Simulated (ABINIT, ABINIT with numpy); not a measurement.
# Zero-point renormalisation of the gap of NaH by perturbation theory, part 2 of 3

How far do phonons shift the band edges of NaH, and how fast does the sum over wavevectors converge?

ABINIT 10.8.3; DFT PBEsol, scalar-relativistic, plane waves, PseudoDojo norm-conserving pseudopotentials.

So far. Step 4 (Linear response on the coarse mesh): The ε∞ is isotropic, 3.26. Step 7 (The electron–phonon self-energy, k-mesh 8×8×8, fine …): On the mass shell the zero-point shift moves by +243 meV from the mesh before. The relaxed cell has a = 4.794 Å (conventional setting).

## Step 8: The electron–phonon self-energy, k-mesh 16×16×16, fine mesh 16×16×16

A denser mesh for the sum, with the potentials interpolated from the coarse one.

Input file eph_q16.abi:

```
# electron-phonon self-energy
optdriver 7
eph_task 4
getddb_filepath "merged_DDB"
getdvdb_filepath "merged_DVDB"
getwfk_filepath "nscf16_15o_WFK"
getpot_filepath "gso_POT"
ddb_ngqpt 4 4 4
eph_ngqpt_fine 16 16 16
eph_stern 1
eph_intmeth 1
zcut 0.01 eV
tmesh 0.0 100.0 9
gw_qprange 0
symsigma 1
eph_frohl_ntheta 12
nfreqsp 241
freqspmax 2.4 eV
prtphdos 0
mixprec 1
boxcutmin 1.1
tolwfr 1.0d-14

# basis, mesh and filling
ecut 44.0
ngkpt 16 16 16
nshiftk 1
shiftk 0.0 0.0 0.0
istwfk *1
occopt 1
nband 15
nstep 100
diemac 9.0
prtebands 0
prtgsr 0

# cell and atoms
acell 6.405746395 6.405746395 6.405746395
rprim 
    -0.7071067812 0.0 0.7071067812
    0.0 0.7071067812 0.7071067812
    -0.7071067812 0.7071067812 0.0
ntypat 2
znucl 11 1
natom 2
typat 1 2
xred 
    0.0 0.0 0.0
    0.5 0.5 0.5
pp_dirpath "./pseudo"
pseudos "Na.upf, H.upf"
```

Run with:

```
$ OMP_NUM_THREADS=1 mpirun -n 4 abinit eph_q16.abi > eph_q16.log
```

The log of the run:

```text
- input  file    -> eph_q16.abi
- output file    -> eph_q16.abo
- root for input  files -> eph_q16i
- root for output files -> eph_q16o

 Symmetries : space group Fm -3 m (#225); Bravais cF (face-center cubic)
================================================================================
 Values of the parameters that define the memory need of the present run
     intxc =       0    ionmov =       0      iscf =       7    lmnmax =       4
     lnmax =       4     mgfft =      24  mpssoang =       2    mqgrid =    3001
[...]
tolwfr      1.00000000E-14
            tmesh      0.00000000E+00  1.00000000E+02  9.00000000E+00
            typat      1  2
           xangst      0.0000000000E+00  0.0000000000E+00  0.0000000000E+00
[...]
xcart      0.0000000000E+00  0.0000000000E+00  0.0000000000E+00
                      -4.5295467146E+00  4.5295467146E+00  4.5295467146E+00
             xred      0.0000000000E+00  0.0000000000E+00  0.0000000000E+00
                       5.0000000000E-01  5.0000000000E-01  5.0000000000E-01
             zcut      3.67493222E-04 Hartree
            znucl       11.00000    1.00000

================================================================================
```

Elapsed: 71 s, on 4 MPI ranks of Intel Xeon at 2.70GHz, shared host; peak memory 0.19 GiB.

Bands 1 to 5 are filled; E_QP and Z are left blank where the level sits near a pole and the linearised equation fails. Self energy, by row:

| T (K) | k1 | k2 | k3 | band | E_KS (eV) | E_QP (eV) | E_QP - E_KS (eV) | Re Sigma(E_KS) (eV) | Im Sigma(E_KS) (eV) | Z | Fan-Migdal (eV) | Debye-Waller (eV) |
| --- | --- | --- | --- | --- | --- | --- | --- | --- | --- | --- | --- | --- |
| 0 | -0.25 | 0.5 | 0.25 | 5 | -0.531 | -0.363 | 0.168 | 0.333 | -0.01 | 0.505 | -2.195 | 2.528 |
| 0 | -0.25 | 0.5 | 0.25 | 6 | 5.336 | - | - | -0.204 | -0.325 | - | -2.068 | 1.865 |
| 0 | -0.25 | 0.5 | 0.25 | 7 | 5.336 | - | - | -0.204 | -0.325 | - | -2.068 | 1.865 |
| 300 | -0.25 | 0.5 | 0.25 | 5 | -0.531 | - | - | 0.376 | -0.023 | - | -3.444 | 3.821 |
| 300 | -0.25 | 0.5 | 0.25 | 6 | 5.336 | - | - | -0.183 | -0.346 | - | -6.791 | 6.608 |
| 300 | -0.25 | 0.5 | 0.25 | 7 | 5.336 | - | - | -0.183 | -0.346 | - | -6.791 | 6.608 |
| 600 | -0.25 | 0.5 | 0.25 | 5 | -0.531 | -0.196 | 0.335 | 0.466 | -0.084 | 0.718 | -5.681 | 6.147 |
| 600 | -0.25 | 0.5 | 0.25 | 6 | 5.336 | - | - | -0.171 | -0.434 | - | -13.11 | 12.94 |
| 600 | -0.25 | 0.5 | 0.25 | 7 | 5.336 | - | - | -0.171 | -0.434 | - | -13.11 | 12.94 |
| 0 | 0.5 | 0 | 0 | 5 | -1.444 | - | - | 0.102 | -0.344 | - | -2.728 | 2.829 |
| 0 | 0.5 | 0 | 0 | 6 | 3.077 | 2.901 | -0.175 | -0.227 | -0.003 | 0.772 | -0.034 | -0.193 |
| 300 | 0.5 | 0 | 0 | 5 | -1.444 | - | - | 0.082 | -0.373 | - | -5.839 | 5.922 |
| 300 | 0.5 | 0 | 0 | 6 | 3.077 | 2.836 | -0.241 | -0.244 | -0.01 | 0.988 | 0.268 | -0.512 |
| 600 | 0.5 | 0 | 0 | 5 | -1.444 | - | - | 0.035 | -0.466 | - | -10.49 | 10.53 |
| 600 | 0.5 | 0 | 0 | 6 | 3.077 | - | - | -0.282 | -0.062 | - | 0.675 | -0.958 |

Non-adiabatic Allen-Heine-Cardona theory, fixed cell. Table of shift of the fundamental gap, on the mass shell by temperature:

| temperature (K) | shift of the fundamental gap, on the mass shell (meV) |
| --- | --- |
| 0 | -560 |
| 100 | -568 |
| 200 | -589 |
| 300 | -620 |
| 400 | -658 |
| 500 | -702 |
| 600 | -748 |
| 700 | -797 |
| 800 | -847 |

On the mass shell the zero-point shift moves by +50 meV from the mesh before.

## Step 9: Self-energy, k-mesh 24×24×24, fine mesh 24×24×24

A denser mesh for the sum, with the potentials interpolated from the coarse one.

eph_q24.abi, as its differences from eph_q16.abi of step 8:

```diff
@@ -5,6 +5,6 @@
 getdvdb_filepath "merged_DVDB"
-getwfk_filepath "nscf16_15o_WFK"
+getwfk_filepath "nscf24_15o_WFK"
 getpot_filepath "gso_POT"
 ddb_ngqpt 4 4 4
-eph_ngqpt_fine 16 16 16
+eph_ngqpt_fine 24 24 24
 eph_stern 1
@@ -25,3 +25,3 @@
 ecut 44.0
-ngkpt 16 16 16
+ngkpt 24 24 24
 nshiftk 1
```

Run with:

```
$ OMP_NUM_THREADS=1 mpirun -n 4 abinit eph_q24.abi > eph_q24.log
```

The log of the run:

```text
- input  file    -> eph_q24.abi
- output file    -> eph_q24.abo
- root for input  files -> eph_q24i
- root for output files -> eph_q24o

 Symmetries : space group Fm -3 m (#225); Bravais cF (face-center cubic)
================================================================================
 Values of the parameters that define the memory need of the present run
     intxc =       0    ionmov =       0      iscf =       7    lmnmax =       4
     lnmax =       4     mgfft =      24  mpssoang =       2    mqgrid =    3001
[...]
tolwfr      1.00000000E-14
            tmesh      0.00000000E+00  1.00000000E+02  9.00000000E+00
            typat      1  2
           xangst      0.0000000000E+00  0.0000000000E+00  0.0000000000E+00
[...]
xcart      0.0000000000E+00  0.0000000000E+00  0.0000000000E+00
                      -4.5295467146E+00  4.5295467146E+00  4.5295467146E+00
             xred      0.0000000000E+00  0.0000000000E+00  0.0000000000E+00
                       5.0000000000E-01  5.0000000000E-01  5.0000000000E-01
             zcut      3.67493222E-04 Hartree
            znucl       11.00000    1.00000

================================================================================
```

It took 3.5 min on 4 MPI ranks; peak memory 0.35 GiB.

Bands 1 to 5 are filled; E_QP and Z are left blank where the level sits near a pole and the linearised equation fails. Self energy, by row:

```csv
T (K),k1,k2,k3,band,E_KS (eV),E_QP (eV),E_QP - E_KS (eV),Re Sigma(E_KS) (eV),Im Sigma(E_KS) (eV),Z,Fan-Migdal (eV),Debye-Waller (eV)
0,-0.25,0.5,0.25,5,-0.531,-,-,0.334,-0.012,-,-2.195,2.529
0,-0.25,0.5,0.25,6,5.336,-,-,-0.086,-0.148,-,-1.955,1.868
0,-0.25,0.5,0.25,7,5.336,-,-,-0.086,-0.148,-,-1.955,1.868
300,-0.25,0.5,0.25,5,-0.531,-,-,0.378,-0.026,-,-3.48,3.858
300,-0.25,0.5,0.25,6,5.336,-,-,-0.073,-0.172,-,-6.774,6.702
300,-0.25,0.5,0.25,7,5.336,-,-,-0.073,-0.172,-,-6.774,6.702
600,-0.25,0.5,0.25,5,-0.531,-,-,0.477,-0.08,-,-5.745,6.222
600,-0.25,0.5,0.25,6,5.336,-,-,-0.075,-0.247,-,-13.2,13.13
600,-0.25,0.5,0.25,7,5.336,-,-,-0.075,-0.247,-,-13.2,13.13
0,0.5,0,0,5,-1.444,-,-,0.321,-0.186,-,-2.511,2.832
0,0.5,0,0,6,3.077,2.921,-0.156,-0.224,-0.004,0.696,-0.03,-0.194
300,0.5,0,0,5,-1.444,-,-,0.309,-0.23,-,-5.683,5.992
300,0.5,0,0,6,3.077,2.927,-0.15,-0.242,-0.007,0.621,0.277,-0.519
600,0.5,0,0,5,-1.444,-,-,0.311,-0.329,-,-10.36,10.67
600,0.5,0,0,6,3.077,-,-,-0.285,-0.028,-,0.686,-0.971
```

Non-adiabatic Allen-Heine-Cardona theory, fixed cell. Shift of the fundamental gap, on the mass shell against temperature:

```csv
temperature (K),"shift of the fundamental gap, on the mass shell (meV)"
0,-558
100,-565
200,-587
300,-620
400,-661
500,-709
600,-762
700,-817
800,-875
```

On the mass shell the zero-point shift moves by +2 meV from the mesh before.

## Step 10: The electron–phonon self-energy, k-mesh 32×32×32, fine mesh 32×32×32

A denser mesh for the sum, with the potentials interpolated from the coarse one.

eph_q32.abi, as its differences from eph_q24.abi of step 9:

```diff
@@ -5,6 +5,6 @@
 getdvdb_filepath "merged_DVDB"
-getwfk_filepath "nscf24_15o_WFK"
+getwfk_filepath "nscf32_15o_WFK"
 getpot_filepath "gso_POT"
 ddb_ngqpt 4 4 4
-eph_ngqpt_fine 24 24 24
+eph_ngqpt_fine 32 32 32
 eph_stern 1
@@ -25,3 +25,3 @@
 ecut 44.0
-ngkpt 24 24 24
+ngkpt 32 32 32
 nshiftk 1
```

Run with:

```
$ OMP_NUM_THREADS=1 mpirun -n 4 abinit eph_q32.abi > eph_q32.log
```

The log of the run:

```text
- input  file    -> eph_q32.abi
- output file    -> eph_q32.abo
- root for input  files -> eph_q32i
- root for output files -> eph_q32o

 Symmetries : space group Fm -3 m (#225); Bravais cF (face-center cubic)
================================================================================
 Values of the parameters that define the memory need of the present run
     intxc =       0    ionmov =       0      iscf =       7    lmnmax =       4
     lnmax =       4     mgfft =      24  mpssoang =       2    mqgrid =    3001
[...]
tolwfr      1.00000000E-14
            tmesh      0.00000000E+00  1.00000000E+02  9.00000000E+00
            typat      1  2
           xangst      0.0000000000E+00  0.0000000000E+00  0.0000000000E+00
[...]
xcart      0.0000000000E+00  0.0000000000E+00  0.0000000000E+00
                      -4.5295467146E+00  4.5295467146E+00  4.5295467146E+00
             xred      0.0000000000E+00  0.0000000000E+00  0.0000000000E+00
                       5.0000000000E-01  5.0000000000E-01  5.0000000000E-01
             zcut      3.67493222E-04 Hartree
            znucl       11.00000    1.00000

================================================================================
```

Run time: 7.8 min. Hardware: 4 MPI ranks; peak memory 0.65 GiB.

Bands 1 to 5 are filled; E_QP and Z are left blank where the level sits near a pole and the linearised equation fails. Self energy, by row:

```
T (K)     k1   k2    k3  band  E_KS (eV)  E_QP (eV)  E_QP - E_KS (eV)  Re Sigma(E_KS) (eV)  Im Sigma(E_KS) (eV)      Z  Fan-Migdal (eV)  Debye-Waller (eV)
    0  -0.25  0.5  0.25     5     -0.531          -                 -                0.335               -0.013      -           -2.195               2.53
    0  -0.25  0.5  0.25     6      5.336      5.282            -0.054               -0.076               -0.144  0.707           -1.945              1.869
    0  -0.25  0.5  0.25     7      5.336      5.282            -0.054               -0.076               -0.144  0.707           -1.945              1.869
  300  -0.25  0.5  0.25     5     -0.531          -                 -                0.379               -0.028      -           -3.498              3.877
  300  -0.25  0.5  0.25     6      5.336      5.289            -0.047               -0.062               -0.168  0.758            -6.81              6.748
  300  -0.25  0.5  0.25     7      5.336      5.289            -0.047               -0.062               -0.168  0.758            -6.81              6.748
  600  -0.25  0.5  0.25     5     -0.531          -                 -                0.479               -0.097      -            -5.78              6.259
  600  -0.25  0.5  0.25     6      5.336      5.288            -0.048                -0.06               -0.244  0.797           -13.28              13.22
  600  -0.25  0.5  0.25     7      5.336      5.288            -0.048                -0.06               -0.244  0.797           -13.28              13.22
    0    0.5    0     0     5     -1.444          -                 -                 0.19                -0.22      -           -2.642              2.833
    0    0.5    0     0     6      3.077      2.931            -0.146               -0.224               -0.005  0.653            -0.03             -0.194
  300    0.5    0     0     5     -1.444          -                 -                0.175               -0.259      -           -5.852              6.027
  300    0.5    0     0     6      3.077       2.93            -0.147               -0.244               -0.008  0.602            0.278             -0.522
  600    0.5    0     0     5     -1.444          -                 -                0.156               -0.359      -           -10.58              10.74
  600    0.5    0     0     6      3.077          -                 -               -0.305               -0.026      -            0.673             -0.978
```

Non-adiabatic Allen-Heine-Cardona theory, fixed cell. Shift of the fundamental gap, on the mass shell against temperature:

```csv
temperature (K),"shift of the fundamental gap, on the mass shell (meV)"
0,-559
100,-566
200,-589
300,-623
400,-670
500,-723
600,-784
700,-848
800,-916
```

On the mass shell the zero-point shift moves by -1 meV from the mesh before.

## Step 11: Self-energy on 32×32×32, no Fröhlich term, k-mesh 32×32×32, fine mesh 32×32×32

eph_q32-nofrohl.abi, as its differences from eph_q32.abi of step 10:

```diff
@@ -15,3 +15,3 @@
 symsigma 1
-eph_frohl_ntheta 12
+eph_frohl_ntheta 0
 nfreqsp 241
```

Run with:

```
$ OMP_NUM_THREADS=1 mpirun -n 4 abinit eph_q32-nofrohl.abi > eph_q32-nofrohl.log
```

The log of the run:

```text
- input  file    -> eph_q32-nofrohl.abi
- output file    -> eph_q32-nofrohl.abo
- root for input  files -> eph_q32-nofrohli
- root for output files -> eph_q32-nofrohlo

 Symmetries : space group Fm -3 m (#225); Bravais cF (face-center cubic)
================================================================================
 Values of the parameters that define the memory need of the present run
     intxc =       0    ionmov =       0      iscf =       7    lmnmax =       4
     lnmax =       4     mgfft =      24  mpssoang =       2    mqgrid =    3001
[...]
tolwfr      1.00000000E-14
            tmesh      0.00000000E+00  1.00000000E+02  9.00000000E+00
            typat      1  2
           xangst      0.0000000000E+00  0.0000000000E+00  0.0000000000E+00
[...]
xcart      0.0000000000E+00  0.0000000000E+00  0.0000000000E+00
                      -4.5295467146E+00  4.5295467146E+00  4.5295467146E+00
             xred      0.0000000000E+00  0.0000000000E+00  0.0000000000E+00
                       5.0000000000E-01  5.0000000000E-01  5.0000000000E-01
             zcut      3.67493222E-04 Hartree
            znucl       11.00000    1.00000

================================================================================
```

Elapsed: 7.4 min, on 4 MPI ranks; peak memory 0.65 GiB; 29 min of CPU time.

This step gave:

```
zero-point shift, linearised       : -251 meV
zero-point shift on the mass shell : -484 meV
valence shift                      : 298 meV, on the mass shell, 0 K
conduction shift                   : -186 meV, on the mass shell, 0 K
gap shift at 300 K                 : -549 meV
```

Bands 1 to 5 are filled; E_QP and Z are left blank where the level sits near a pole and the linearised equation fails. Self energy, by row:

```csv
T (K),k1,k2,k3,band,E_KS (eV),E_QP (eV),E_QP - E_KS (eV),Re Sigma(E_KS) (eV),Im Sigma(E_KS) (eV),Z,Fan-Migdal (eV),Debye-Waller (eV)
0,-0.25,0.5,0.25,5,-0.531,-,-,0.298,-0.013,-,-2.232,2.53
0,-0.25,0.5,0.25,6,5.336,5.309,-0.027,-0.038,-0.144,0.707,-1.908,1.869
0,-0.25,0.5,0.25,7,5.336,5.309,-0.027,-0.038,-0.144,0.707,-1.908,1.869
300,-0.25,0.5,0.25,5,-0.531,-,-,0.342,-0.028,-,-3.535,3.877
300,-0.25,0.5,0.25,6,5.336,5.317,-0.019,-0.025,-0.168,0.758,-6.773,6.748
300,-0.25,0.5,0.25,7,5.336,5.317,-0.019,-0.025,-0.168,0.758,-6.773,6.748
600,-0.25,0.5,0.25,5,-0.531,-,-,0.442,-0.097,-,-5.818,6.259
600,-0.25,0.5,0.25,6,5.336,5.318,-0.018,-0.023,-0.244,0.797,-13.24,13.22
600,-0.25,0.5,0.25,7,5.336,5.318,-0.018,-0.023,-0.244,0.797,-13.24,13.22
0,0.5,0,0,5,-1.444,-,-,0.153,-0.22,-,-2.68,2.833
0,0.5,0,0,6,3.077,2.955,-0.122,-0.186,-0.005,0.653,0.007,-0.194
300,0.5,0,0,5,-1.444,-,-,0.138,-0.259,-,-5.89,6.027
300,0.5,0,0,6,3.077,2.952,-0.124,-0.207,-0.008,0.602,0.315,-0.522
600,0.5,0,0,5,-1.444,-,-,0.119,-0.359,-,-10.62,10.74
600,0.5,0,0,6,3.077,-,-,-0.267,-0.026,-,0.71,-0.978
```

Non-adiabatic Allen-Heine-Cardona theory, fixed cell. The shift of the fundamental gap, on the mass shell by temperature:

```csv
temperature (K),"shift of the fundamental gap, on the mass shell (meV)"
0,-484
100,-491
200,-513
300,-549
400,-594
500,-649
600,-709
700,-774
800,-841
```

This run: without the analytic Froehlich term at the zone centre.

Side by side:

| quantity | this run | reference run on the same mesh | difference |
| --- | --- | --- | --- |
| zero-point shift on the mass shell (meV) | -484 | -559 | 75 |
| valence shift (meV, on the mass shell, 0 K) | 298 | 335 | -37 |
| conduction shift (meV, on the mass shell, 0 K) | -186 | -224 | 38 |
| gap shift at 300 K (meV) | -549 | -623 | 74 |

One result that differs is the conduction shift, -186 meV, on the mass shell, 0 K against -224 meV, on the mass shell, 0 K.

## Step 12: Convergence with the mesh

This step: DFT PBEsol, scalar-relativistic, plane waves, PseudoDojo norm-conserving pseudopotentials (ABINIT with numpy post-processing).

Hardware: a CPU of Intel Xeon at 2.70GHz, shared host.

Fundamental gap on each mesh; potentials interpolated from the coarse mesh. Series, by row:

```csv
mesh of the sum,Kohn-Sham gap (eV),"zero-point shift, linearised quasiparticle equation (meV)",zero-point shift on the mass shell (meV),the same without the Froehlich term at the zone centre (meV),shift at 300 K on the mass shell (meV),CPU time with the phonons (s)
4x4x4,3.608,-533,-853,-243,-885,7063
8x8x8,3.608,-438,-610,-308,-666,7102
16x16x16,3.608,-343,-560,-410,-620,7417
24x24x24,3.608,-309,-558,-458,-620,8232
32x32x32,3.608,-291,-559,-484,-623,9661
```

[end of part 2 of 3]

[Launcher and loader lines and one remark on files are left out of these logs.]

[Logs are printed without paths, hosts, clocks, repeated set-up lines and the standing remarks that a program may print on its own settings, such as how far it seeks lower states.]

[Hosts, paths, dates, database ids (printed as entryN), source tags and the programs' standing remarks are cut or masked in the printed files.]
